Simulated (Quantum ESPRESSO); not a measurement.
## MgH2 (P4_2/mnm): cell and dielectric tensors by ph.x

Aim: the relaxed cell of MgH2 (P4_2/mnm) and its electronic and static dielectric tensors, which screen a charged defect from its periodic copies.

Calculated with Quantum ESPRESSO 7.5; Quantum ESPRESSO plane-wave DFT, PBEsol, GBRV 1.5 PBEsol potentials.

### Step 1. Starting point

It takes space group P4_2/mnm (No. 136, tetragonal). The conventional cell has a = 4.477 Å, b = 4.477 Å, c = 2.993 Å, α = 90.00°, β = 90.00°, γ = 90.00°. Nearest to Mg lie 6 H at 1.93 to 1.94 Å. Nearest to H lie 3 Mg at 1.93 to 1.94 Å. Farther neighbours are not listed.

### Step 2. Relaxing cell and atoms

Linear response needs a structure at rest, so cell and atoms are relaxed first, and a last SCF run takes the basis of the final cell.

Input file pw.in:

```
&CONTROL
  calculation = 'vc-relax'
  prefix = 'pwscf'
  outdir = './tmp'
  pseudo_dir = './pseudo'
  tprnfor = .true.
  tstress = .true.
  disk_io = 'low'
  nstep = 70
  forc_conv_thr = 0.00019
  etot_conv_thr = 0.0001
/
&SYSTEM
  ibrav = 0
  nat = 6
  ntyp = 2
  ecutwfc = 40
  ecutrho = 324
  nbnd = 16
  occupations = 'fixed'
/
&ELECTRONS
  conv_thr = 6d-09
  electron_maxstep = 100
  mixing_beta = 0.5
/
&IONS
  ion_dynamics = 'bfgs'
/
&CELL
  press_conv_thr = 0.3
/
ATOMIC_SPECIES
Mg    24.3050 mg_pbesol_v1.4.uspp.F.UPF
H      1.0080 h_pbesol_v1.4.uspp.F.UPF
CELL_PARAMETERS angstrom
   4.4766940000    0.0000000000    0.0000000000
   0.0000000000    4.4766940000    0.0000000000
   0.0000000000    0.0000000000    2.9925370000
ATOMIC_POSITIONS crystal
Mg     0.5000000000    0.5000000000    0.5000000000
Mg     0.0000000000    0.0000000000    0.0000000000
H      0.6955720000    0.6955720000    0.0000000000
H      0.8044280000    0.1955720000    0.5000000000
H      0.3044280000    0.3044280000    0.0000000000
H      0.1955720000    0.8044280000    0.5000000000
K_POINTS automatic
6 6 9 0 0 0
```

Launch:

```sh
$ OMP_NUM_THREADS=1 mpirun -n 8 pw.x -nk 8 -in pw.in > pw.out
```

What it wrote:

```text
[shortened: banners, details of potentials and solvers, and blank lines are left out]
     Message from routine setup:
     using ibrav=0 with symmetry is DISCOURAGED, use correct ibrav instead
     K-points division:     npool     =       8
     G-vector sticks info
     bravais-lattice index     =            0
     lattice parameter (alat)  =       8.4597  a.u.
     unit-cell volume          =     404.7165 (a.u.)^3
     number of atoms/cell      =            6
     number of atomic types    =            2
     number of electrons       =        24.00
     number of Kohn-Sham states=           16
     kinetic-energy cutoff     =      40.0000  Ry
     charge density cutoff     =     324.0000  Ry
     scf convergence threshold =      6.0E-09
     mixing beta               =       0.5000
     number of iterations used =            8  plain     mixing
     energy convergence thresh.=      1.0E-04
     force convergence thresh. =      1.9E-04
     press convergence thresh. =      3.0E-01
     Exchange-correlation= SLA  PW   PSX  PSC
                           (   1   4  10   8   0   0   0)
     nstep                     =           70
     crystal axes: (cart. coord. in units of alat)
               a(1) = (   1.000000   0.000000   0.000000 )
               a(2) = (   0.000000   1.000000   0.000000 )
               a(3) = (   0.000000   0.000000   0.668470 )
     PseudoPot. # 1 for Mg read from file:
     mg_pbesol_v1.4.uspp.F.UPF
     Pseudo is Ultrasoft, Zval = 10.0
[...]
PseudoPot. # 2 for H  read from file:
     h_pbesol_v1.4.uspp.F.UPF
     Pseudo is Ultrasoft, Zval =  1.0
     atomic species   valence    mass     pseudopotential
     Mg               10.00    24.30500     Mg( 1.00)
     H                 1.00     1.00800     H ( 1.00)
     16 Sym. Ops., with inversion, found ( 8 have fractional translation)
     site n.     atom                  positions (alat units)
         1        Mg     tau(   1) = (   0.5000000   0.5000000   0.3342352  )
[...]
number of k points=    50
                       cart. coord. in units 2pi/alat
        k(    1) = (   0.0000000   0.0000000   0.0000000), wk =   0.0061728
[...]
Dense  grid:    39917 G-vectors     FFT dimensions: (  50,  50,  36)
     Smooth grid:    13875 G-vectors     FFT dimensions: (  36,  36,  24)
     starting charge      23.3995, renormalised to      24.0000
     Self-consistent Calculation
     iteration #  1     ecut=    40.00 Ry     beta= 0.50
     total energy              =    -254.88239450 Ry
     estimated scf accuracy    <       0.52918072 Ry
     iteration #  2     ecut=    40.00 Ry     beta= 0.50
[...]
total energy              =    -254.91484133 Ry
     estimated scf accuracy    <       0.00000001 Ry
     iteration #  8     ecut=    40.00 Ry     beta= 0.50
[...]
k = 0.0000 0.0000 0.0000 (  1715 PWs)   bands (ev):
   -71.4441 -71.4430 -38.4204 -38.4204 -38.4027 -38.4027 -38.3863 -38.3834
[...]
k = 0.0000 0.0000 0.1662 (  1731 PWs)   bands (ev):
   -71.4438 -71.4428 -38.4197 -38.4197 -38.4025 -38.4025 -38.3906 -38.3879
[...]
[... the bands of further k-points are left out ...]
     highest occupied, lowest unoccupied level (ev):     1.8259    5.5356
!    total energy              =    -254.91484133 Ry
     estimated scf accuracy    <          3.3E-10 Ry
[...]
convergence has been achieved in   8 iterations
     Forces acting on atoms (cartesian axes, Ry/au):
     atom    1 type  1   force =     0.00000000    0.00000000    0.00000000
[...]
Total force =     0.000439     Total SCF correction =     0.000000
          total   stress  (Ry/bohr**3)                   (kbar)     P=        2.87
   0.00000720   0.00000000   0.00000000            1.06        0.00        0.00
[...]
number of scf cycles    =   1
     number of bfgs steps    =   0
     enthalpy           new  =    -254.9148413296 Ry
     new trust radius        =       0.0044436456 bohr
[...]
new unit-cell volume =    405.30942 a.u.^3 (    60.06066 Ang^3 )
[...]
CELL_PARAMETERS (angstrom)
   4.477499991   0.000000000   0.000000000
[...]
ATOMIC_POSITIONS (crystal)
Mg               0.5000000000        0.5000000000        0.5000000000
[...]
Self-consistent Calculation
[...]
k = 0.0000 0.0000 0.0000 (  1715 PWs)   bands (ev):
[...]
k = 0.0000 0.0000 0.1654 (  1731 PWs)   bands (ev):
[...]
[... the bands of further k-points are left out ...]
     highest occupied, lowest unoccupied level (ev):     1.8095    5.4822
!    total energy              =    -254.91488473 Ry
[...]
convergence has been achieved in   3 iterations
     Forces acting on atoms (cartesian axes, Ry/au):
[...]
Total force =     0.000171     Total SCF correction =     0.000000
          total   stress  (Ry/bohr**3)                   (kbar)     P=       -0.28
[...]
number of scf cycles    =   6
     number of bfgs steps    =   5
     enthalpy           old  =    -254.9148838695 Ry
     enthalpy           new  =    -254.9148847285 Ry
     CASE: enthalpy          _new < enthalpy          _old
     new trust radius        =       0.0016923878 bohr
[...]
new unit-cell volume =    406.47791 a.u.^3 (    60.23381 Ang^3 )
[...]
CELL_PARAMETERS (angstrom)
[...]
ATOMIC_POSITIONS (crystal)
[...]
Self-consistent Calculation
[...]
k = 0.0000 0.0000 0.0000 (  1747 PWs)   bands (ev):
   -71.4852 -71.4841 -38.4619 -38.4619 -38.4430 -38.4430 -38.4276 -38.4247
[...]
k = 0.0000 0.0000 0.1654 (  1731 PWs)   bands (ev):
   -71.4848 -71.4839 -38.4612 -38.4612 -38.4428 -38.4428 -38.4317 -38.4290
[...]
[... the bands of further k-points are left out ...]
     highest occupied, lowest unoccupied level (ev):     1.8154    5.4859
!    total energy              =    -254.91488577 Ry
[...]
convergence has been achieved in   8 iterations
     Forces acting on atoms (cartesian axes, Ry/au):
     atom    1 type  1   force =     0.00000000    0.00000000    0.00000000
[...]
Total force =     0.000100     Total SCF correction =     0.000000
          total   stress  (Ry/bohr**3)                   (kbar)     P=       -0.04
  -0.00000016   0.00000000   0.00000000           -0.02        0.00        0.00
[...]
JOB DONE.
```

Run time: 33 s. Hardware: 8 MPI ranks of Arm Neoverse N1, shared host; peak memory 0.67 GiB.

The volume goes from 59.97 to 60.23 Å³, a change of 0.4 %.

### Step 3. Response to a field and to displacements

After an SCF run on the relaxed cell, ph.x solves the response to a uniform field (electronic tensor, Born charges) and to each displacement at the zone centre; dynmat.x imposes the sum rule and adds the polar modes' share, which gives the static tensor.

Input file pw.in:

```
&CONTROL
  calculation = 'scf'
  prefix = 'pwscf'
  outdir = './tmp'
  pseudo_dir = './pseudo'
  tprnfor = .true.
  disk_io = 'low'
/
&SYSTEM
  ibrav = 0
  nat = 6
  ntyp = 2
  ecutwfc = 40
  ecutrho = 324
  nbnd = 16
  occupations = 'fixed'
/
&ELECTRONS
  conv_thr = 6d-09
  electron_maxstep = 100
  mixing_beta = 0.5
/
ATOMIC_SPECIES
Mg    24.3050 mg_pbesol_v1.4.uspp.F.UPF
H      1.0080 h_pbesol_v1.4.uspp.F.UPF
CELL_PARAMETERS angstrom
   4.4751710996    0.0000000000    0.0000000000
   0.0000000000    4.4751710996    0.0000000000
   0.0000000000    0.0000000000    3.0076067803
ATOMIC_POSITIONS crystal
Mg     0.5000000000    0.5000000000    0.5000000000
Mg     0.0000000000    0.0000000000    0.0000000000
H      0.6955589033    0.6955589033    0.0000000000
H      0.8044410967    0.1955589033    0.5000000000
H      0.3044410967    0.3044410967    0.0000000000
H      0.1955589033    0.8044410967    0.5000000000
K_POINTS automatic
6 6 8 0 0 0
```

Input file ph.in:

```
dielectric tensors
&INPUTPH
  prefix = 'pwscf'
  outdir = './tmp'
  tr2_ph = 1d-15
  epsil = .true.
  trans = .true.
  fildyn = 'dyn'
  alpha_mix(1) = 0.5
/
0.0 0.0 0.0
```

Input file dynmat.in:

```
&INPUT
  fildyn = 'dyn'
  asr = 'crystal'
  lperm = .true.
/
```

Launch:

```sh
$ OMP_NUM_THREADS=1 mpirun -n 8 pw.x -nk 8 -in pw.in > pw.out
$ OMP_NUM_THREADS=1 mpirun -n 8 ph.x -nk 8 -in ph.in > ph.out
$ OMP_NUM_THREADS=1 dynmat.x -in dynmat.in > dynmat.out
```

What it wrote:

```text
[shortened: banners, details of potentials and solvers, and blank lines are left out]
[banner, memory and clock lines left out]
     ./tmp/pwscf.save/
     IMPORTANT: XC functional enforced from input :
     Exchange-correlation= PBESOL
                           (   1   4  10   8   0   0   0)
     Any further DFT definition will be discarded
     Please, verify this is what you really want
     G-vector sticks info
     Number and degeneracy of irreps per q-point
       N         xq(1)         xq(2)         xq(3)   N irreps
       1   0.000000000   0.000000000   0.000000000      13
        1   1   1   1   2   1   1   1   1   2   2   2   2
     Calculation of q =    0.0000000   0.0000000   0.0000000
     dielectric tensors
     bravais-lattice index     =            0
     lattice parameter (alat)  =       8.4568  a.u.
     unit-cell volume          =     406.4779 (a.u.)^3
     number of atoms/cell      =            6
     number of atomic types    =            2
     kinetic-energy cut-off    =      40.0000  Ry
     charge density cut-off    =     324.0000  Ry
     convergence threshold     =      1.0E-15
     beta                      =       0.5000
     number of iterations used =            4
     Exchange-correlation= PBESOL
                           (   1   4  10   8   0   0   0)
     crystal axes: (cart. coord. in units of alat)
               a(1) = (  1.0000  0.0000  0.0000 )
               a(2) = (  0.0000  1.0000  0.0000 )
               a(3) = (  0.0000  0.0000  0.6721 )
     Atoms inside the unit cell:
     site n.  atom      mass           positions (alat units)
        1  Mg     24.3050   tau(    1) = (    0.50000    0.50000    0.33603  )
        2  Mg     24.3050   tau(    2) = (    0.00000    0.00000    0.00000  )
        3  H       1.0080   tau(    3) = (    0.69556    0.69556    0.00000  )
        4  H       1.0080   tau(    4) = (    0.80444    0.19556    0.33603  )
        5  H       1.0080   tau(    5) = (    0.30444    0.30444    0.00000  )
        6  H       1.0080   tau(    6) = (    0.19556    0.80444    0.33603  )
     Computing dynamical matrix for
                    q = (   0.0000000   0.0000000   0.0000000 )
     17 Sym.Ops. (with q -> -q+G )
     G cutoff =  586.9516  (  40093 G-vectors)     FFT grid: ( 50, 50, 36)
     G cutoff =  289.8526  (  13923 G-vectors)  smooth grid: ( 36, 36, 24)
     number of k points=    50
                       cart. coord. in units 2pi/alat
        k(    1) = (   0.0000000   0.0000000   0.0000000), wk =   0.0069444
[... left out ...]
     PseudoPot. # 1 for Mg read from file:
     mg_pbesol_v1.4.uspp.F.UPF
     Pseudo is Ultrasoft, Zval = 10.0
[...]
PseudoPot. # 2 for H  read from file:
     h_pbesol_v1.4.uspp.F.UPF
     Pseudo is Ultrasoft, Zval =  1.0
     Mode symmetry, D_4h(4/mmm) point group:
     Electric field:
     Dielectric constant
     Born effective charges as d Force / d E
     Atomic displacements:
     There are   13 irreducible representations
     Representation     1      1 modes -  To be done
     Representation     2      1 modes -  To be done
     Representation     3      1 modes -  To be done
     Representation     4      1 modes -  To be done
[... left out ...]
      E*z (        0.00000        0.00000        1.95237 )
           atom    2  Mg    Mean Z*:        1.88538
      E*x (        1.85189        0.12216        0.00000 )
      E*y (        0.12216        1.85189        0.00000 )
      E*z (        0.00000        0.00000        1.95237 )
           atom    3  H     Mean Z*:       -0.94269
      E*x (       -0.92594       -0.21814        0.00000 )
      E*y (       -0.21814       -0.92594        0.00000 )
      E*z (       -0.00000       -0.00000       -0.97619 )
           atom    4  H     Mean Z*:       -0.94269
      E*x (       -0.92594        0.21814        0.00000 )
      E*y (        0.21814       -0.92594        0.00000 )
      E*z (        0.00000        0.00000       -0.97619 )
           atom    5  H     Mean Z*:       -0.94269
      E*x (       -0.92594       -0.21814        0.00000 )
      E*y (       -0.21814       -0.92594        0.00000 )
      E*z (       -0.00000        0.00000       -0.97619 )
           atom    6  H     Mean Z*:       -0.94269
      E*x (       -0.92594        0.21814        0.00000 )
      E*y (        0.21814       -0.92594        0.00000 )
      E*z (        0.00000        0.00000       -0.97619 )
     Representation #   1 mode #   1
     Self-consistent Calculation
[... left out ...]
     Self-consistent Calculation
[... left out ...]
     Self-consistent Calculation
[... left out ...]
     Self-consistent Calculation
[... left out ...]
          Dielectric constant in cartesian axis
          (       4.165450145       0.000000000       0.000000000 )
          (       0.000000000       4.165450145       0.000000000 )
          (       0.000000000       0.000000000       4.216315620 )
[... left out ...]
     freq (    1) =      -0.973380 [THz] =     -32.468466 [cm-1]
     freq (    2) =      -0.516869 [THz] =     -17.240896 [cm-1]
     freq (    3) =      -0.516869 [THz] =     -17.240896 [cm-1]
     freq (    4) =       5.340019 [THz] =     178.123862 [cm-1]
     freq (    5) =       7.151552 [THz] =     238.550101 [cm-1]
     freq (    6) =       8.878326 [THz] =     296.149087 [cm-1]
     freq (    7) =       8.878326 [THz] =     296.149087 [cm-1]
     freq (    8) =      14.662917 [THz] =     489.102251 [cm-1]
     freq (    9) =      14.662917 [THz] =     489.102251 [cm-1]
     freq (   10) =      22.143966 [THz] =     738.643190 [cm-1]
     freq (   11) =      26.394028 [THz] =     880.410011 [cm-1]
     freq (   12) =      29.670588 [THz] =     989.704276 [cm-1]
     freq (   13) =      29.670588 [THz] =     989.704276 [cm-1]
     freq (   14) =      33.649704 [THz] =    1122.433321 [cm-1]
     freq (   15) =      36.237634 [THz] =    1208.757371 [cm-1]
     freq (   16) =      36.237634 [THz] =    1208.757371 [cm-1]
     freq (   17) =      39.314935 [THz] =    1311.405065 [cm-1]
     freq (   18) =      44.178891 [THz] =    1473.649171 [cm-1]
[... left out ...]
     freq (   1-   1) =        -32.5  [cm-1]   --> A_2u X_4' M_4'  I
     freq (   2-   3) =        -17.2  [cm-1]   --> E_u  X_5' M_5'  I
     freq (   4-   4) =        178.1  [cm-1]   --> B_1u X_2' M_2'
     freq (   5-   5) =        238.6  [cm-1]   --> B_1g X_2  M_2   R
     freq (   6-   7) =        296.1  [cm-1]   --> E_u  X_5' M_5'  I
     freq (   8-   9) =        489.1  [cm-1]   --> E_u  X_5' M_5'  I
     freq (  10-  10) =        738.6  [cm-1]   --> A_2g X_4  M_4
     freq (  11-  11) =        880.4  [cm-1]   --> A_2u X_4' M_4'  I
     freq (  12-  13) =        989.7  [cm-1]   --> E_g  X_5  M_5   R
     freq (  14-  14) =       1122.4  [cm-1]   --> B_1u X_2' M_2'
     freq (  15-  16) =       1208.8  [cm-1]   --> E_u  X_5' M_5'  I
     freq (  17-  17) =       1311.4  [cm-1]   --> A_1g X_1  M_1   R
     freq (  18-  18) =       1473.6  [cm-1]   --> B_2g X_3  M_3   R
```

Elapsed: 5.1 min, on 8 MPI ranks; peak memory 0.77 GiB; 41 min of CPU time.

dynmat.x ends with

```
# mode   [cm-1]    [THz]      IR
    1     -0.00   -0.0000    0.0000
    2     -0.00   -0.0000    0.0000
    3      0.00    0.0000    0.0000
    4    178.12    5.3400    0.0000
    5    238.55    7.1516    0.0000
    6    296.08    8.8763    0.5196
    7    296.08    8.8763    0.5196
    8    485.53   14.5559   43.6445
    9    485.53   14.5559   43.6445
   10    738.64   22.1440    0.0000
   11    877.30   26.3009   94.4799
   12    989.70   29.6706    0.0000
   13    989.70   29.6706    0.0000
   14   1122.43   33.6497    0.0000
   15   1207.22   36.1915   45.2255
   16   1207.22   36.1915   45.2255
   17   1311.41   39.3149    0.0000
   18   1473.65   44.1789    0.0000

Electronic dielectric permittivity tensor (relative, adimensional)
         4.165450    0.000000    0.000000
         0.000000    4.165450    0.000000
         0.000000    0.000000    4.216316

 ... with zone-center polar mode contributions
        12.029577    0.000000    0.000000
         0.000000   12.029577   -0.000000
         0.000000   -0.000000    8.562952
```

Electronic dielectric tensor:

```
4.17 0.00 0.00
0.00 4.17 0.00
0.00 0.00 4.22
```

Static dielectric tensor:

```
12.03  0.00  0.00
 0.00 12.03  0.00
 0.00  0.00  8.56
```

Optical modes at the zone centre without the long-range field (cm⁻¹): 178, 239, 296, 296, 486, 486, 739, 877, 990, 990, 1122, 1207, 1207, 1311, 1474.

### Step 4. Summary of results

```json
{
  "electronic dielectric constant, mean": "4.18",
  "static dielectric constant, mean": "10.87",
  "lowest optical mode": "178 cm⁻¹",
  "highest optical mode without the long-range field": "1474 cm⁻¹"
}
```

**Reading.** The electrons alone screen by 4.18 on average and the ions raise this to 10.87, so the ions give 62 % of the static constant. The static tensor is anisotropic, from 8.56 to 12.03. All optical modes are real, so the cell is stable against zone-centre distortions; other wavevectors weren't tested. Before the sum rule the lowest modes stood at -32 cm⁻¹, a measure of the numerical error of soft modes. A semilocal functional tends to give too large an electronic constant, the mesh wasn't converged for it, and all is harmonic and at 0 K.

[Logs are printed without paths, hosts, clocks, repeated set-up lines and the standing remarks that a program may print on its own settings, such as how far it seeks lower states.]

[Hosts, paths, dates, database ids (printed as entryN), source tags and the programs' standing remarks are cut or masked in the printed files.]
